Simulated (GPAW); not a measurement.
## Core-hole calculation of the K K edge in KTaO3 (Pm-3m)

How does the K K edge of KTaO3 (Pm-3m) move when the bonds are compressed or stretched?

Main program and level: GPAW 26.7.0; X-ray absorption from dipole matrix elements to empty bands, plane-wave PAW revPBE, without spin-orbit coupling.

Report form: the programs' logs are mostly left out.

## 1. Starting point

Symmetry: Pm-3m, No. 221, cubic system. Conventional cell: a = 3.988 Å, b = 3.988 Å, c = 3.988 Å, α = 90.00°, β = 90.00°, γ = 90.00°. Ta has 6 O at 1.99 Å nearest. Nearest to K lie 12 O at 2.82 Å. Nearest to O lie 2 Ta at 1.99 Å and 4 K at 2.82 Å. Farther neighbours and most contacts between anions are not listed.

Structure file:

```
Ta K O
1.0
     3.98830    0.00000    0.00000
     0.00000    3.98830    0.00000
     0.00000    0.00000    3.98830
Ta K O
1 1 3
Cartesian
  0.0000 0.0000 0.0000
  1.9942 1.9942 1.9942
  0.0000 0.0000 1.9942
  0.0000 1.9942 0.0000
  1.9942 0.0000 0.0000
```

## 2. Ground state of the crystal

The ground state comes first: it tells whether the system has a gap, which decides how the excited electron is treated.

The input, scf.py:

```python
import numpy as np
from ase import Atoms
from ase.parallel import parprint, paropen
from gpaw import GPAW, PW, FermiDirac, Mixer, MixerDif, setup_paths
from gpaw.test import gen
setup_paths.insert(0, '.')
gen('K', name='nch1s', xcname='revPBE', corehole=(1, 0, 0), write_xml=True)
from gpaw.mpi import world
world.barrier()

atoms = Atoms('TaKO3',
    cell=[[3.9883, 0, 0],
     [0, 3.9883, 0],
     [0, 0, 3.9883]],
    scaled_positions=[[0, 0, 0],
     [0.5, 0.5, 0.5],
     [0, 0, 0.5],
     [0, 0.5, 0],
     [0.5, 0, 0]],
    pbc=True)
atoms.calc = calc = GPAW(legacy_gpaw=True, mode=PW(500, force_complex_dtype=True), xc='revPBE', setups={1: 'nch1s'},
    kpts={'size': (6, 6, 6), 'gamma': True}, occupations=FermiDirac(0.05),
    charge=0, mixer=Mixer(0.1, 5, 50), maxiter=150,
    convergence={'density': 0.0001, 'eigenstates': 1e-6}, txt='scf.txt')
energy = atoms.get_potential_energy() + calc.get_reference_energy()
ef = calc.get_fermi_level()
out = dict(energy=energy, fermi=ef, forces=atoms.get_forces().tolist())
parprint(f'all-electron energy {energy:.4f} eV, Fermi level {ef:.4f} eV')
ev = np.array([[calc.get_eigenvalues(k, s) for k in range(len(calc.get_ibz_k_points()))] for s in range(calc.get_number_of_spins())])
out['homo'], out['lumo'], out['counts'] = ev[ev < ef].max(), ev[ev > ef].min(), sorted(set((ev < ef).sum((0, 2)).tolist()))
out['filled'] = (ev[:, 0] < ef).sum(1).tolist()
import json
with paropen('out.json', 'w') as f:
    json.dump(out, f)
```

Command:

```console
$ OMP_NUM_THREADS=1 mpirun -n 4 gpaw python scf.py
```

It took 7.6 s on 4 MPI ranks of Arm Neoverse V1, shared host; peak memory 0.19 GiB.

The mesh shows a gap of 2.21 eV, so the hole is first treated in a charged cell, without the excited electron.

## 3. Supercell without a hole, the energy reference

The photon energy needs a difference of total energies, so the cell and mesh of the coming hole run are first run without a hole.

Edit scf.py of step 2 so:

```diff
@@ -10,14 +10,19 @@
 
-atoms = Atoms('TaKO3',
-    cell=[[3.9883, 0, 0],
-     [0, 3.9883, 0],
-     [0, 0, 3.9883]],
+atoms = Atoms('Ta2K2O6',
+    cell=[[3.9883, 0, 3.9883],
+     [0, 3.9883, 3.9883],
+     [-3.9883, 0, 3.9883]],
     scaled_positions=[[0, 0, 0],
-     [0.5, 0.5, 0.5],
-     [0, 0, 0.5],
-     [0, 0.5, 0],
-     [0.5, 0, 0]],
+     [0.5, 0, 0.5],
+     [0.25, 0.5, 0.75],
+     [0.75, 0.5, 0.25],
+     [0.25, 0, 0.25],
+     [0.75, 0, 0.75],
+     [0.75, 0.5, 0.75],
+     [0.25, 0.5, 0.25],
+     [0.25, 0, 0.75],
+     [0.75, 0, 0.25]],
     pbc=True)
-atoms.calc = calc = GPAW(legacy_gpaw=True, mode=PW(500, force_complex_dtype=True), xc='revPBE', setups={1: 'nch1s'},
-    kpts={'size': (6, 6, 6), 'gamma': True}, occupations=FermiDirac(0.05),
+atoms.calc = calc = GPAW(legacy_gpaw=True, mode=PW(500, force_complex_dtype=True), xc='revPBE', setups={2: 'nch1s'},
+    kpts={'size': (4, 4, 4), 'gamma': True}, occupations=FermiDirac(0.02),
     charge=0, mixer=Mixer(0.1, 5, 50), maxiter=150,
```

Elapsed: 17 s, on 4 MPI ranks; peak memory 0.25 GiB; 66 s of CPU time.

Reference energy: -893462.890 eV with the cores included.

## 4. Spectrum with FCH, K atom 2

The holes are 5.6 Å apart. In GPAW the data set carries the hole's charge, so charge=0 means a charged cell and charge=-1 a neutral one. The excited electron is left out and a uniform background balances the charge. After the field has converged, empty bands are computed with the density fixed and the dipole matrix elements are summed.

The absorber has 12 O at 2.82 Å (cuboctahedral, site symmetry m-3m).

The input, xas.py:

```python
import numpy as np
from ase import Atoms
from ase.parallel import parprint, paropen
from gpaw import GPAW, PW, FermiDirac, Mixer, MixerDif, setup_paths
from gpaw.test import gen
setup_paths.insert(0, '.')
gen('K', name='fch1s', xcname='revPBE', corehole=(1, 0, 1), write_xml=True)
from gpaw.mpi import world
world.barrier()

atoms = Atoms('Ta2K2O6',
    cell=[[3.9883, 0, 3.9883],
     [0, 3.9883, 3.9883],
     [-3.9883, 0, 3.9883]],
    scaled_positions=[[0, 0, 0],
     [0.5, 0, 0.5],
     [0.25, 0.5, 0.75],
     [0.75, 0.5, 0.25],
     [0.25, 0, 0.25],
     [0.75, 0, 0.75],
     [0.75, 0.5, 0.75],
     [0.25, 0.5, 0.25],
     [0.25, 0, 0.75],
     [0.75, 0, 0.25]],
    pbc=True)
atoms.calc = calc = GPAW(legacy_gpaw=True, mode=PW(500, force_complex_dtype=True), xc='revPBE', setups={2: 'fch1s'},
    kpts={'size': (4, 4, 4), 'gamma': True}, occupations=FermiDirac(0.02),
    charge=0, mixer=Mixer(0.1, 5, 50), maxiter=150,
    convergence={'density': 0.0001, 'eigenstates': 1e-6}, txt='scf.txt')
energy = atoms.get_potential_energy() + calc.get_reference_energy()
ef = calc.get_fermi_level()
out = dict(energy=energy, fermi=ef, forces=atoms.get_forces().tolist())
parprint(f'all-electron energy {energy:.4f} eV, Fermi level {ef:.4f} eV')
ev = np.array([[calc.get_eigenvalues(k, s) for k in range(len(calc.get_ibz_k_points()))] for s in range(calc.get_number_of_spins())])
out['homo'], out['lumo'], out['counts'] = ev[ev < ef].max(), ev[ev > ef].min(), sorted(set((ev < ef).sum((0, 2)).tolist()))
out['filled'] = (ev[:, 0] < ef).sum(1).tolist()

from ase.units import Ha
from gpaw.xas import dipole_matrix_elements
nb = int(calc.get_number_of_electrons() / 2) + 89
top, nb = nb, nb + 8 + nb // 12
nscf = calc.fixed_density(kpts={'size': (6, 6, 6), 'gamma': True}, nbands=nb,
    convergence={'bands': top, 'eigenstates': 5e-3}, maxiter=60, txt='nscf.txt')
cell = atoms.cell.array
ops = [cell.T @ U.T @ np.linalg.inv(cell.T) for U in nscf.wfs.kd.symmetry.op_scc]
filled = [40]  # bands filled in the ground state, by spin
E = np.arange(-6, 34, 0.1)
fwhm = np.interp(E, [4, 25], [0.9, 3.5])
Y, X, zero, highest = 0, 0, 1e9, 1e9
for spin in range(nscf.get_number_of_spins()):
    wfs = nscf.wfs
    mine = wfs.bd.get_slice()  # this rank's bands
    A = dipole_matrix_elements(wfs.setups[2])
    eps = np.zeros((wfs.kd.nibzkpts, nb))
    d = np.zeros((3, A.shape[1], wfs.kd.nibzkpts, nb), complex)
    for kpt in wfs.kpt_u:
        if kpt.s == spin and 2 in kpt.P_ani:
            eps[kpt.k, mine] = kpt.eps_n * Ha
            d[:, :, kpt.k, mine] = (kpt.weight * wfs.nspins / 2) ** 0.5 * np.inner(A, kpt.P_ani[2])
    world.sum(eps)
    world.sum(d)
    T = np.einsum('amkn,bmkn->abkn', d, d.conj()).real
    T = sum(np.einsum('ai,ijkn,bj->abkn', R, T, R) for R in ops) / len(ops)
    empty = np.ones_like(eps, bool) & (np.arange(nb) >= filled[spin])
    zero, highest = min(zero, eps[empty].min()), min(highest, eps[:, top - 1].min())
    lines = [(eps, T, empty)] if spin == 0 else lines + [(eps, T, empty)]
for eps, T, empty in lines:
    f = np.einsum('aakn->akn', T).reshape(3, -1)
    x = eps.ravel() - zero
    w = np.interp(x, E, fwhm) / 2.35482
    g = np.exp(-0.5 * ((E[:, None] - x) / w) ** 2) / (w * (2 * np.pi) ** 0.5)
    Y = Y + (f * empty.ravel()) @ g.T
    X = X + (f * ~empty.ravel()) @ g.T
out.update(E=E.round(2).tolist(), xas=Y.tolist(), xes=X.tolist(), zero=zero, valid=highest - zero, nk=len(eps), nb=nb)
for i in range(0, len(E), 10):
    parprint(f'{E[i]:7.2f}', *(f'{v:10.3e}' for v in Y[:, i]))
import json
with paropen('out.json', 'w') as f:
    json.dump(out, f)
```

Command:

```console
$ OMP_NUM_THREADS=1 mpirun -n 4 gpaw python xas.py
```

Elapsed: 43 s, on 4 MPI ranks; peak memory 0.33 GiB.

The K K spectrum, K atom 2, full core hole (charged cell) (energy from the lowest empty level; intensity scaled to a mean of 1 over the first 20 eV):

```tsv
E (eV)	intensity
-2.00	0.00
-1.25	0.00
-0.50	0.00
0.25	0.00
1.00	0.01
1.75	0.03
2.50	0.07
3.25	0.09
4.00	0.20
4.75	0.25
5.50	0.28
6.25	0.45
7.00	1.01
7.75	1.97
8.50	1.99
9.25	1.70
10.00	2.35
10.75	2.94
11.50	2.73
12.25	2.32
13.00	2.09
13.75	1.72
14.50	1.12
15.25	0.65
16.00	0.45
16.75	0.42
17.50	0.44
18.25	0.46
19.00	0.46
19.75	0.44
20.50	0.43
21.25	0.50
22.00	0.65
22.75	0.83
23.50	0.99
24.25	1.11
25.00	1.19
25.75	1.25
26.50	1.27
27.25	1.19
28.00	1.02
28.75	0.83
29.50	0.69
30.25	0.62
31.00	0.64
31.75	0.72
```

Main maxima below 30 eV (height): 8.1 eV (2.14), 10.9 eV (2.95) and 26.3 eV (1.27). A K edge sees empty p states on the absorber.

The hole costs E(hole) − E(ground) = 3613.87 eV, and the lowest empty level of the hole cell on the spectrum's mesh lies at 8.14 eV, which puts the zero at 3622.01 eV. One term is added: -19.86 eV, since the hole is spin-paired here and a spin-polarised one costs that much less in the free atom (computed apart). The photon energy is then 3602.15 eV. The tabulated edge of the element is 3608.4 eV. The functional and the charged cell's background leave an error of a few eV in such absolute values.

## 5. Supercell without a hole, the energy reference

The cell changes for the next run, so it gets a reference energy of its own.

The cell differs from the one that the last finished run ended in (a 5.640 → 5.525 Å, b 5.640 → 5.525 Å, c 5.640 → 5.525 Å).

Edit scf.py of step 3 so:

```diff
@@ -11,5 +11,5 @@
 atoms = Atoms('Ta2K2O6',
-    cell=[[3.9883, 0, 3.9883],
-     [0, 3.9883, 3.9883],
-     [-3.9883, 0, 3.9883]],
+    cell=[[3.90688328, 0, 3.90688328],
+     [0, 3.90688328, 3.90688328],
+     [-3.90688328, 0, 3.90688328]],
     scaled_positions=[[0, 0, 0],
```

Command:

```console
$ OMP_NUM_THREADS=1 mpirun -n 4 gpaw python scf.py
```

It took 14 s on 4 MPI ranks; peak memory 0.25 GiB; 55 s of CPU time.

Reference energy: -893462.025 eV with the cores included.

## 6. Spectrum with FCH, K atom 2

Shorter bonds are expected to push antibonding states and scattering resonances up, and longer ones down; the cell is scaled to test that.

Changed against the first core-hole run: volume scale from 1 to 0.94.

Edit xas.py of step 4 so:

```diff
@@ -11,5 +11,5 @@
 atoms = Atoms('Ta2K2O6',
-    cell=[[3.9883, 0, 3.9883],
-     [0, 3.9883, 3.9883],
-     [-3.9883, 0, 3.9883]],
+    cell=[[3.90688328, 0, 3.90688328],
+     [0, 3.90688328, 3.90688328],
+     [-3.90688328, 0, 3.90688328]],
     scaled_positions=[[0, 0, 0],
@@ -39,3 +39,3 @@
 from gpaw.xas import dipole_matrix_elements
-nb = int(calc.get_number_of_electrons() / 2) + 89
+nb = int(calc.get_number_of_electrons() / 2) + 84
 top, nb = nb, nb + 8 + nb // 12
```

Command:

```console
$ OMP_NUM_THREADS=1 mpirun -n 4 gpaw python xas.py
```

The job ended after 40 s (4 MPI ranks; peak memory 0.32 GiB).

```tsv
E (eV)	first run	this run
-2.0	0.00	0.00
-1.0	0.00	0.00
0.0	0.00	0.00
1.0	0.01	0.01
2.0	0.04	0.03
3.0	0.08	0.09
4.0	0.20	0.17
5.0	0.23	0.22
6.0	0.38	0.31
7.0	1.01	0.78
8.0	2.13	1.83
9.0	1.70	1.61
10.0	2.35	2.04
11.0	2.95	2.96
12.0	2.44	2.71
13.0	2.09	2.10
14.0	1.53	1.75
15.0	0.77	1.14
16.0	0.45	0.60
17.0	0.43	0.44
18.0	0.46	0.44
19.0	0.46	0.46
20.0	0.43	0.45
21.0	0.47	0.42
22.0	0.65	0.46
23.0	0.89	0.62
24.0	1.07	0.83
25.0	1.19	1.02
26.0	1.27	1.18
27.0	1.23	1.27
28.0	1.02	1.21
29.0	0.77	1.00
30.0	0.64	0.75
31.0	0.64	0.60
32.0	0.77	0.58
```

Against the first run the r.m.s. difference is 13 %. A shift of +0.4 eV leaves 8 %. The highest intensity below 24 eV goes from 10.9 eV (2.95) to 11.3 eV (3.02).

The photon energy of the zero moves by -0.05 eV.

## 7. Reference energy of the supercell

The cell differs from the one that the last finished run ended in (a 5.525 → 5.583 Å, b 5.525 → 5.583 Å, c 5.525 → 5.583 Å).

Edit scf.py of step 5 so:

```diff
@@ -11,5 +11,5 @@
 atoms = Atoms('Ta2K2O6',
-    cell=[[3.90688328, 0, 3.90688328],
-     [0, 3.90688328, 3.90688328],
-     [-3.90688328, 0, 3.90688328]],
+    cell=[[3.94801139, 0, 3.94801139],
+     [0, 3.94801139, 3.94801139],
+     [-3.94801139, 0, 3.94801139]],
     scaled_positions=[[0, 0, 0],
```

Command:

```console
$ OMP_NUM_THREADS=1 mpirun -n 4 gpaw python scf.py
```

Elapsed: 14 s, on 4 MPI ranks; peak memory 0.25 GiB.

Reference energy: -893462.559 eV with the cores included.

## 8. Spectrum with FCH, K atom 2

Changed against the first core-hole run: volume scale from 1 to 0.97.

Edit xas.py of step 6 so:

```diff
@@ -11,5 +11,5 @@
 atoms = Atoms('Ta2K2O6',
-    cell=[[3.90688328, 0, 3.90688328],
-     [0, 3.90688328, 3.90688328],
-     [-3.90688328, 0, 3.90688328]],
+    cell=[[3.94801139, 0, 3.94801139],
+     [0, 3.94801139, 3.94801139],
+     [-3.94801139, 0, 3.94801139]],
     scaled_positions=[[0, 0, 0],
@@ -39,3 +39,3 @@
 from gpaw.xas import dipole_matrix_elements
-nb = int(calc.get_number_of_electrons() / 2) + 84
+nb = int(calc.get_number_of_electrons() / 2) + 86
 top, nb = nb, nb + 8 + nb // 12
```

Command:

```console
$ OMP_NUM_THREADS=1 mpirun -n 4 gpaw python xas.py
```

Run time: 41 s. Hardware: 4 MPI ranks; peak memory 0.33 GiB.

```tsv
E (eV)	first run	this run
-2.0	0.00	0.00
-1.0	0.00	0.00
0.0	0.00	0.00
1.0	0.01	0.01
2.0	0.04	0.04
3.0	0.08	0.09
4.0	0.20	0.19
5.0	0.23	0.22
6.0	0.38	0.35
7.0	1.01	0.89
8.0	2.13	1.97
9.0	1.70	1.66
10.0	2.35	2.20
11.0	2.95	2.99
12.0	2.44	2.54
13.0	2.09	2.08
14.0	1.53	1.67
15.0	0.77	0.95
16.0	0.45	0.51
17.0	0.43	0.43
18.0	0.46	0.45
19.0	0.46	0.46
20.0	0.43	0.44
21.0	0.47	0.43
22.0	0.65	0.53
23.0	0.89	0.75
24.0	1.07	0.97
25.0	1.19	1.12
26.0	1.27	1.24
27.0	1.23	1.26
28.0	1.02	1.13
29.0	0.77	0.87
30.0	0.64	0.67
31.0	0.64	0.60
32.0	0.77	0.64
```

Against the first run the r.m.s. difference is 7 %. The highest intensity below 24 eV goes from 10.9 eV (2.95) to 11.1 eV (2.99).

The photon energy of the zero moves by -0.02 eV.

## 9. Reference energy of the supercell

The cell differs from the one that the last finished run ended in (a 5.583 → 5.696 Å, b 5.583 → 5.696 Å, c 5.583 → 5.696 Å).

Edit scf.py of step 7 so:

```diff
@@ -11,5 +11,5 @@
 atoms = Atoms('Ta2K2O6',
-    cell=[[3.94801139, 0, 3.94801139],
-     [0, 3.94801139, 3.94801139],
-     [-3.94801139, 0, 3.94801139]],
+    cell=[[4.02779069, 0, 4.02779069],
+     [0, 4.02779069, 4.02779069],
+     [-4.02779069, 0, 4.02779069]],
     scaled_positions=[[0, 0, 0],
```

Command:

```console
$ OMP_NUM_THREADS=1 mpirun -n 4 gpaw python scf.py
```

Run time: 20 s. Hardware: 4 MPI ranks; peak memory 0.25 GiB; 80 s of CPU time.

Reference energy: -893463.052 eV with the cores included.

## 10. Spectrum with FCH, K atom 2

Changed against the first core-hole run: volume scale from 1 to 1.03.

Edit xas.py of step 8 so:

```diff
@@ -11,5 +11,5 @@
 atoms = Atoms('Ta2K2O6',
-    cell=[[3.94801139, 0, 3.94801139],
-     [0, 3.94801139, 3.94801139],
-     [-3.94801139, 0, 3.94801139]],
+    cell=[[4.02779069, 0, 4.02779069],
+     [0, 4.02779069, 4.02779069],
+     [-4.02779069, 0, 4.02779069]],
     scaled_positions=[[0, 0, 0],
@@ -39,3 +39,3 @@
 from gpaw.xas import dipole_matrix_elements
-nb = int(calc.get_number_of_electrons() / 2) + 86
+nb = int(calc.get_number_of_electrons() / 2) + 91
 top, nb = nb, nb + 8 + nb // 12
```

Command:

```console
$ OMP_NUM_THREADS=1 mpirun -n 4 gpaw python xas.py
```

Wall time 45 s (4 MPI ranks); peak memory 0.34 GiB; 3 min of CPU time.

```tsv
E (eV)	first run	this run
-2.0	0.00	0.00
-1.0	0.00	0.00
0.0	0.00	0.00
1.0	0.01	0.01
2.0	0.04	0.05
3.0	0.08	0.08
4.0	0.20	0.22
5.0	0.23	0.24
6.0	0.38	0.40
7.0	1.01	1.13
8.0	2.13	2.28
9.0	1.70	1.71
10.0	2.35	2.48
11.0	2.95	2.87
12.0	2.44	2.40
13.0	2.09	2.08
14.0	1.53	1.34
15.0	0.77	0.63
16.0	0.45	0.43
17.0	0.43	0.43
18.0	0.46	0.47
19.0	0.46	0.46
20.0	0.43	0.44
21.0	0.47	0.54
22.0	0.65	0.78
23.0	0.89	1.01
24.0	1.07	1.15
25.0	1.19	1.23
26.0	1.27	1.27
27.0	1.23	1.16
28.0	1.02	0.92
29.0	0.77	0.71
30.0	0.64	0.64
31.0	0.64	0.73
32.0	0.77	1.01
```

The scaled spectrum changes by 6 % r.m.s. The highest intensity below 24 eV goes from 10.9 eV (2.95) to 10.7 eV (2.91).

The photon energy of the zero moves by +0.02 eV.

## 11. Reference energy of the supercell

The cell differs from the one that the last finished run ended in (a 5.696 → 5.751 Å, b 5.696 → 5.751 Å, c 5.696 → 5.751 Å).

Edit scf.py of step 9 so:

```diff
@@ -11,5 +11,5 @@
 atoms = Atoms('Ta2K2O6',
-    cell=[[4.02779069, 0, 4.02779069],
-     [0, 4.02779069, 4.02779069],
-     [-4.02779069, 0, 4.02779069]],
+    cell=[[4.06652182, 0, 4.06652182],
+     [0, 4.06652182, 4.06652182],
+     [-4.06652182, 0, 4.06652182]],
     scaled_positions=[[0, 0, 0],
```

Command:

```console
$ OMP_NUM_THREADS=1 mpirun -n 4 gpaw python scf.py
```

Wall time 18 s (4 MPI ranks); peak memory 0.25 GiB.

Reference energy: -893463.076 eV with the cores included.

(Continued in part 2 of 2.)

[Logs are printed without paths, hosts, clocks, repeated set-up lines and the standing remarks that a program may print on its own settings, such as how far it seeks lower states.]

[Hosts, paths, dates, database ids (printed as entryN), source tags and the programs' standing remarks are cut or masked in the printed files.]

[Lists of maxima count a maximum above −3 eV only where it reaches 4 % of the highest in the window and stands out from its surroundings by 2 % of it (1.5 % where it reaches 55 %); shoulders and weaker maxima are passed over, and of the rest the first, up to two pre-edge ones and the few strongest are named.]
